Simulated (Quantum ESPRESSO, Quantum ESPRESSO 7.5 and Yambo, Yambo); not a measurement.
# BN (R3m): G0W0 with Yambo, start to end

How does a plane-wave GW calculation on BN (R3m) run from the first input to the gap?

Main program and level: Quantum ESPRESSO 7.5 and Yambo 5.3.0; LDA and many-body steps on it, plane waves.

**1. The starting structure**

Symmetry: R3m, No. 160, trigonal system. The conventional cell has a = 2.502 Å, b = 2.502 Å, c = 10.119 Å, α = 90.00°, β = 90.00°, γ = 120.00°. Nearest to B lie 3 N at 1.44 Å. Nearest to N lie 3 B at 1.44 Å. Farther neighbours and most contacts between anions are not listed.

The cell and positions are those that the Materials Project relaxed with its own functionals (PBE, PBE+U or r2SCAN), kept fixed. This is not the form that BN usually takes at ambient conditions.

**2. Ground state**

This step: Quantum ESPRESSO 7.5; DFT, LDA, plane waves, norm-conserving pseudopotentials.

The ground-state density comes first.

pw.in reads:

```
&control
  calculation = 'scf'
  prefix = 'x'
  outdir = 'o'
  pseudo_dir = 'pseudo'
/
&system
  ibrav = 0
  nat = 2
  ntyp = 2
  ecutwfc = 72.0
  nbnd = 9
  force_symmorphic = .true.
/
&electrons
  conv_thr = 1e-10
  electron_maxstep = 80
  mixing_beta = 0.5
/
ATOMIC_SPECIES
  B 10.81 B.upf
  N 14.007 N.upf
CELL_PARAMETERS angstrom
  1.2511217832 0.7223354983 3.3729344033
  -1.2511217832 0.7223354983 3.3729344033
  0.0000000000 -1.4446709967 3.3729344033
ATOMIC_POSITIONS crystal
  B 0.9996712000 0.9996712000 0.9996712000
  N 0.3327618000 0.3327618000 0.3327618000
K_POINTS automatic
  10 10 10 0 0 0
```

Started as:

```sh
$ OMP_NUM_THREADS=1 mpirun -n 8 pw.x -nk 8 -in pw.in > pw.out
```

Log:

```text
Program PWSCF v.7.5 starts

     This program is part of the open-source Quantum ESPRESSO suite
     for quantum simulation of materials; please cite
         "P. Giannozzi et al., J. Phys.:Condens. Matter 21 395502 (2009);
         "P. Giannozzi et al., J. Phys.:Condens. Matter 29 465901 (2017);
         "P. Giannozzi et al., J. Chem. Phys. 152 154105 (2020);
     in publications or presentations arising from this work. More details at
     Message from routine setup:
     using ibrav=0 with symmetry is DISCOURAGED, use correct ibrav instead

     G-vector sticks info

     bravais-lattice index     =            0
     lattice parameter (alat)  =       6.9340  a.u.
     unit-cell volume          =     123.4225 (a.u.)^3
     number of atoms/cell      =            2
     number of atomic types    =            2
     number of electrons       =         8.00
     number of Kohn-Sham states=            9
     kinetic-energy cutoff     =      72.0000  Ry
     charge density cutoff     =     288.0000  Ry
     scf convergence threshold =      1.0E-10
     mixing beta               =       0.5000
     number of iterations used =            8  plain     mixing
     Exchange-correlation= SLA  PW   NOGX NOGC
                           (   1   4   0   0   0   0   0)

     celldm(1)=   6.933972  celldm(2)=   0.000000  celldm(3)=   0.000000
     celldm(4)=   0.000000  celldm(5)=   0.000000  celldm(6)=   0.000000

     crystal axes: (cart. coord. in units of alat)
               a(1) = (   0.340970   0.196859   0.919231 )
               a(2) = (  -0.340970   0.196859   0.919231 )
               a(3) = (   0.000000  -0.393718   0.919231 )

     reciprocal axes: (cart. coord. in units 2 pi/alat)
               b(1) = (  1.466404  0.846629  0.362622 )
               b(2) = ( -1.466404  0.846629  0.362622 )
               b(3) = ( -0.000000 -1.693257  0.362622 )
     Pseudo is Norm-conserving + core correction, Zval =  3.0
     Generated using ONCVPSP code by D. R. Hamann
     Using radial grid of 1498 points,  4 beta functions with:
     Pseudo is Norm-conserving + core correction, Zval =  5.0
     Generated using ONCVPSP code by D. R. Hamann
     Using radial grid of 1058 points,  4 beta functions with:
     B                 3.00    10.81000     B ( 1.00)
     N                 5.00    14.00700     N ( 1.00)

      6 Sym. Ops. (no inversion) found

   Cartesian axes

     site n.     atom                  positions (alat units)
         1        B      tau(   1) = (   0.0000000  -0.0000000   2.7567865  )
         2        N      tau(   2) = (   0.0000000  -0.0000000   0.9176550  )

     number of k points=   116

     Number of k-points >= 100: set verbosity='high' to print them.

     Dense  grid:    10205 G-vectors     FFT dimensions: (  40,  40,  40)

     Initial potential from superposition of free atoms

     starting charge       7.9998, renormalised to       8.0000
     Starting wfcs are    8 randomized atomic wfcs +    1 random wfcs

     per-process dynamical memory:    15.8 Mb

     Self-consistent Calculation

     iteration #  1     ecut=    72.00 Ry     beta= 0.50

     total energy              =     -26.76085293 Ry
     estimated scf accuracy    <       0.38378262 Ry

     iteration #  2     ecut=    72.00 Ry     beta= 0.50

     total energy              =     -26.83693065 Ry
     estimated scf accuracy    <       0.04044002 Ry

     iteration #  3     ecut=    72.00 Ry     beta= 0.50

     total energy              =     -26.84159316 Ry
     estimated scf accuracy    <       0.00410866 Ry

     iteration #  4     ecut=    72.00 Ry     beta= 0.50

     total energy              =     -26.84202328 Ry
     estimated scf accuracy    <       0.00014127 Ry

     iteration #  5     ecut=    72.00 Ry     beta= 0.50

     total energy              =     -26.84204916 Ry
     estimated scf accuracy    <       0.00001116 Ry

     iteration #  6     ecut=    72.00 Ry     beta= 0.50

     total energy              =     -26.84205037 Ry
     estimated scf accuracy    <       0.00000006 Ry

     iteration #  7     ecut=    72.00 Ry     beta= 0.50

     total energy              =     -26.84205042 Ry
     estimated scf accuracy    <       0.00000005 Ry

     iteration #  8     ecut=    72.00 Ry     beta= 0.50

     End of self-consistent calculation

     Number of k-points >= 100: set verbosity='high' to print the bands.

     highest occupied, lowest unoccupied level (ev):     4.3076    8.4011

!    total energy              =     -26.84205043 Ry
     estimated scf accuracy    <          3.4E-11 Ry

     The total energy is the sum of the following terms:
     one-electron contribution =      -8.58733324 Ry
     hartree contribution      =       8.37243727 Ry
     xc contribution           =      -8.60638958 Ry
     ewald contribution        =     -18.02076488 Ry

     convergence has been achieved in   8 iterations

     XML data file, charge density, pseudopotentials, collected wavefunctions

=------------------------------------------------------------------------------=
   JOB DONE.
=------------------------------------------------------------------------------=
```

Elapsed: 3.9 s, on 8 MPI ranks of AMD EPYC 7B13 (Zen 3), shared host; peak memory 0.44 GiB.

Numbers from this step:

```yaml
total_energy: -365.2047 eV
gap: 4.094 eV
k_of_the_valence_top: 0, 0.3, -0.3
k_of_the_conduction_bottom: 0, -0.5, -0.5
least_direct_gap: 4.781 eV
```

The gap is indirect, with the least direct gap 0.69 eV higher.

**3. Bands along the symmetry lines**

The cheap functional maps the bands first; the places of the edges decide which points the dearer methods must see.

pw.in reads:

```
&control
  calculation = 'bands'
  prefix = 'x'
  outdir = 'o'
  pseudo_dir = 'pseudo'
/
&system
  ibrav = 0
  nat = 2
  ntyp = 2
  ecutwfc = 72.0
  nbnd = 10
  force_symmorphic = .true.
/
&electrons
  conv_thr = 1e-9
  electron_maxstep = 80
  diago_full_acc = .true.
  diago_thr_init = 5e-6
/
ATOMIC_SPECIES
  B 10.81 B.upf
  N 14.007 N.upf
CELL_PARAMETERS angstrom
  1.2511217832 0.7223354983 3.3729344033
  -1.2511217832 0.7223354983 3.3729344033
  0.0000000000 -1.4446709967 3.3729344033
ATOMIC_POSITIONS crystal
  B 0.9996712000 0.9996712000 0.9996712000
  N 0.3327618000 0.3327618000 0.3327618000
K_POINTS crystal
  59
  0.00000000 0.00000000 0.00000000 1
  -0.06250000 -0.06250000 -0.06250000 1
  -0.12500000 -0.12500000 -0.12500000 1
  -0.18750000 -0.18750000 -0.18750000 1
  -0.25000000 -0.25000000 -0.25000000 1
  -0.31250000 -0.31250000 -0.31250000 1
  -0.37500000 -0.37500000 -0.37500000 1
  -0.43750000 -0.43750000 -0.43750000 1
  -0.50000000 -0.50000000 -0.50000000 1
  -0.50000000 -0.46215525 -0.53784475 1
  -0.50000000 -0.42431050 -0.57568950 1
  -0.50000000 -0.38646574 -0.61353426 1
  -0.50000000 -0.34862099 -0.65137901 1
  -0.50000000 -0.31077624 -0.68922376 1
  -0.50000000 -0.27293149 -0.72706852 1
  -0.50000000 -0.23508673 -0.76491327 1
  -0.50000000 -0.19724198 -0.80275802 1
  -0.19724198 0.19724198 -0.50000000 1
  -0.17258673 0.17258673 -0.50000000 1
  -0.14793149 0.14793149 -0.50000000 1
  -0.12327624 0.12327624 -0.50000000 1
  -0.09862099 0.09862099 -0.50000000 1
  -0.07396574 0.07396574 -0.50000000 1
  -0.04931050 0.04931050 -0.50000000 1
  -0.02465525 0.02465525 -0.50000000 1
  0.00000000 0.00000000 -0.50000000 1
  0.00000000 0.00000000 -0.43750000 1
  0.00000000 0.00000000 -0.37500000 1
  0.00000000 0.00000000 -0.31250000 1
  0.00000000 0.00000000 -0.25000000 1
  0.00000000 0.00000000 -0.18750000 1
  0.00000000 0.00000000 -0.12500000 1
  0.00000000 0.00000000 -0.06250000 1
  0.00000000 0.00000000 0.00000000 1
  0.00000000 0.04357762 -0.04357762 1
  0.00000000 0.08715525 -0.08715525 1
  0.00000000 0.13073287 -0.13073287 1
  0.00000000 0.17431050 -0.17431050 1
  0.00000000 0.21788812 -0.21788812 1
  0.00000000 0.26146574 -0.26146574 1
  0.00000000 0.30504337 -0.30504337 1
  -0.00000000 0.34862099 -0.34862099 1
  -0.34862099 0.00000000 -0.65137901 1
  -0.36754337 0.00000000 -0.63245663 1
  -0.38646574 0.00000000 -0.61353426 1
  -0.40538812 0.00000000 -0.59461188 1
  -0.42431050 0.00000000 -0.57568950 1
  -0.44323287 0.00000000 -0.55676713 1
  -0.46215525 0.00000000 -0.53784475 1
  -0.48107762 0.00000000 -0.51892238 1
  -0.50000000 0.00000000 -0.50000000 1
  -0.43750000 0.00000000 -0.43750000 1
  -0.37500000 0.00000000 -0.37500000 1
  -0.31250000 0.00000000 -0.31250000 1
  -0.25000000 0.00000000 -0.25000000 1
  -0.18750000 0.00000000 -0.18750000 1
  -0.12500000 0.00000000 -0.12500000 1
  -0.06250000 0.00000000 -0.06250000 1
  0.00000000 0.00000000 0.00000000 1
```

Log:

```text
[banner, memory and clock lines left out]
Program PWSCF v.7.5 starts

     Atomic positions and unit cell read from directory:
     o/x.save/

     Message from routine setup:
     using ibrav=0 with symmetry is DISCOURAGED, use correct ibrav instead

     G-vector sticks info

     bravais-lattice index     =            0
     lattice parameter (alat)  =       6.9340  a.u.
     unit-cell volume          =     123.4225 (a.u.)^3
     number of atoms/cell      =            2
     number of atomic types    =            2
     number of electrons       =         8.00
     number of Kohn-Sham states=           10
     kinetic-energy cutoff     =      72.0000  Ry
     charge density cutoff     =     288.0000  Ry
     Exchange-correlation= SLA  PW   NOGX NOGC
                           (   1   4   0   0   0   0   0)

     celldm(1)=   6.933972  celldm(2)=   0.000000  celldm(3)=   0.000000
     celldm(4)=   0.000000  celldm(5)=   0.000000  celldm(6)=   0.000000

     crystal axes: (cart. coord. in units of alat)
               a(1) = (   0.340970   0.196859   0.919231 )
               a(2) = (  -0.340970   0.196859   0.919231 )
               a(3) = (   0.000000  -0.393718   0.919231 )

     reciprocal axes: (cart. coord. in units 2 pi/alat)
               b(1) = (  1.466404  0.846629  0.362622 )
               b(2) = ( -1.466404  0.846629  0.362622 )
               b(3) = ( -0.000000 -1.693257  0.362622 )
     Pseudo is Norm-conserving + core correction, Zval =  3.0
     Generated using ONCVPSP code by D. R. Hamann
     Using radial grid of 1498 points,  4 beta functions with:
     Pseudo is Norm-conserving + core correction, Zval =  5.0
     Generated using ONCVPSP code by D. R. Hamann
     Using radial grid of 1058 points,  4 beta functions with:
     B                 3.00    10.81000     B ( 1.00)
     N                 5.00    14.00700     N ( 1.00)

      6 Sym. Ops. (no inversion) found

   Cartesian axes

     site n.     atom                  positions (alat units)
         1        B      tau(   1) = (   0.0000000  -0.0000000   2.7567865  )
         2        N      tau(   2) = (   0.0000000  -0.0000000   0.9176550  )

     number of k points=    59
                       cart. coord. in units 2pi/alat
        k(    1) = (   0.0000000   0.0000000   0.0000000), wk =   0.0338983
        k(    2) = (   0.0000000   0.0000000  -0.0679916), wk =   0.0338983
        k(    3) = (   0.0000000   0.0000000  -0.1359832), wk =   0.0338983
[...]
[... 47 further rows ...]
        k(   58) = (  -0.0916502   0.0529143  -0.0453277), wk =   0.0338983
        k(   59) = (   0.0000000   0.0000000   0.0000000), wk =   0.0338983

     Dense  grid:    10205 G-vectors     FFT dimensions: (  40,  40,  40)

     The potential is recalculated from file :
     o/x.save/charge-density

     Starting wfcs are    8 randomized atomic wfcs +    2 random wfcs

     Band Structure Calculation

     End of band structure calculation

          k = 0.0000 0.0000 0.0000 (  1259 PWs)   bands (ev):

   -13.2855   0.0669   2.9699   2.9699   9.1529  15.9408  15.9408  17.2190
    19.1073  29.9463

          k = 0.0000 0.0000-0.0680 (  1268 PWs)   bands (ev):

   -13.2755  -0.0324   2.9691   2.9691   9.3311  15.9379  15.9379  17.2096
    19.1257  29.9130

          k = 0.0000 0.0000-0.1360 (  1274 PWs)   bands (ev):

   -13.2469  -0.3007   2.9672   2.9672   9.8322  15.9301  15.9301  17.1804
    19.1829  29.8114

          k =-0.0000 0.0000-0.2040 (  1283 PWs)   bands (ev):

[...]
k = 0.0000 0.0000-0.2720 (  1268 PWs)   bands (ev):

[...]
k =-0.0000 0.0000-0.4079 (  1274 PWs)   bands (ev):

[...]
k =-0.0555 0.0961-0.5439 (  1280 PWs)   bands (ev):

[...]
k = 0.0000 0.2117-0.0453 (  1283 PWs)   bands (ev):

[...]
k = 0.0000 0.1058-0.0227 (  1268 PWs)   bands (ev):

[...]
k = 0.0000 0.0000 0.0000 (  1259 PWs)   bands (ev):

[...]
k =-0.0639 0.1107 0.0000 (  1277 PWs)   bands (ev):

[...]
k =-0.1278 0.2214 0.0000 (  1289 PWs)   bands (ev):

[...]
k =-0.1917 0.3320 0.0000 (  1285 PWs)   bands (ev):

[...]
k =-0.4473 0.7748 0.0000 (  1256 PWs)   bands (ev):

[...]
k =-0.5112 0.8855 0.0000 (  1260 PWs)   bands (ev):

[...]
k =-0.1833 0.1058-0.0907 (  1288 PWs)   bands (ev):

[...]
k =-0.0917 0.0529-0.0453 (  1270 PWs)   bands (ev):

   -13.2043   0.1174   2.6522   2.8177   9.3712  15.8932  16.2757  16.9607
    19.3540  30.1253

          k = 0.0000 0.0000 0.0000 (  1259 PWs)   bands (ev):

   -13.2855   0.0669   2.9699   2.9699   9.1529  15.9408  15.9408  17.2190
    19.1073  29.9463

     XML data file, pseudopotentials, collected wavefunctions
```

Run time: 2 s. Hardware: 8 MPI ranks; peak memory 0.05 GiB.

This step gave:

```yaml
gap: 4.076 eV
k_of_the_valence_top: -0.1479, 0.1479, -0.5
k_of_the_conduction_bottom: -0.5, 0, -0.5
least_direct_gap: 4.618 eV
```

The gap is 4.076 eV, −0.018 eV from the run before at this level.

Electronic bands along the path, in eV, zero at the top of the highest filled band; v1 is the highest filled band, c1 the lowest empty one:

```csv
point,v4,v3,v2,v1,c1,c2,c3,c4
Γ,-17.61,-4.26,-1.36,-1.36,4.83,11.62,11.62,12.89
halfway,-17.48,-5.39,-1.36,-1.36,7.13,11.58,11.58,12.73
T,-17.33,-6.29,-1.37,-1.37,9.75,11.54,11.54,12.29
halfway,-16.09,-5.01,-4.47,-3.60,8.36,12.01,13.25,14.51
H2,-13.82,-8.03,-6.87,-0.44,4.66,12.11,13.85,15.78
jump to H0,-13.82,-8.03,-6.87,-0.44,4.66,12.11,13.85,15.78
halfway,-14.04,-8.53,-5.86,-0.22,4.96,11.53,13.52,14.20
L,-14.38,-8.96,-4.16,-0.66,5.12,9.91,12.68,14.67
halfway,-16.42,-5.10,-2.97,-2.95,6.87,9.54,11.35,16.06
Γ,-17.61,-4.26,-1.36,-1.36,4.83,11.62,11.62,12.89
halfway,-15.93,-5.74,-4.12,-2.20,7.55,8.26,12.66,15.04
S0,-13.76,-8.03,-7.04,-0.17,4.48,12.04,13.61,16.15
jump to S2,-13.76,-8.03,-7.04,-0.17,4.48,12.04,13.61,16.15
halfway,-14.10,-8.58,-5.35,-0.91,4.25,11.48,13.41,16.66
F,-14.31,-8.83,-4.21,-1.25,4.08,9.92,13.84,17.15
halfway,-16.37,-5.05,-3.33,-3.01,7.32,9.54,11.35,16.02
Γ,-17.61,-4.26,-1.36,-1.36,4.83,11.62,11.62,12.89
```

The electronic bands as a text plot (rows in eV, shown from -8.0 to 10.1 only; labels by their first letter):

```
    9.7 |     ++++            ++  ++       +          +++++++
    8.9 |    +    +             ++            +
    8.2 |   +      +                        ++
    7.4 |           +            +          ++             ++
    6.7 |                       + ++       +  +           +  +
    5.9 |  +         +              +     +              +    +
    5.2 |++           ++   +++++     +++++     +               ++
    4.4 |               +++                     +++++++++
    3.7 |
    2.9 |
    2.2 |
    1.4 |
    0.7 |
   -0.1 |               ****                   ****
   -0.8 |                   ****                   ***
   -1.6 |********     **        *    *****    *       ***     ***
   -2.4 |        *   *           *  **    * **           *   **
   -3.1 |         *              ***      **              ***
   -3.9 |         ***         ***   *** *** **         ****  ***
   -4.6 |**        **       **         *   *         **         *
   -5.4 |  *      ** *            **          *            **
   -6.1 |   ******  * **  **     *          ** *   **     *
   -6.9 |            *  **                    * ***
   -7.6 |             **        *              *         *
         Γ    T        H|H    L        Γ         S|S   F        Γ
```

(Continued in part 2 of 3.)

[Paths, hosts, dates, memory and timing lines, banners, echoed tables and standing remarks are left out of the program output.]

[Logs are printed without paths, hosts, clocks, repeated set-up lines and the standing remarks that a program may print on its own settings, such as how far it seeks lower states.]

[Runs of the session that timed out or met a known fault of the program may be left out.]

[Hosts, paths, dates, database ids (printed as entryN), source tags and the programs' standing remarks are cut or masked in the printed files.]
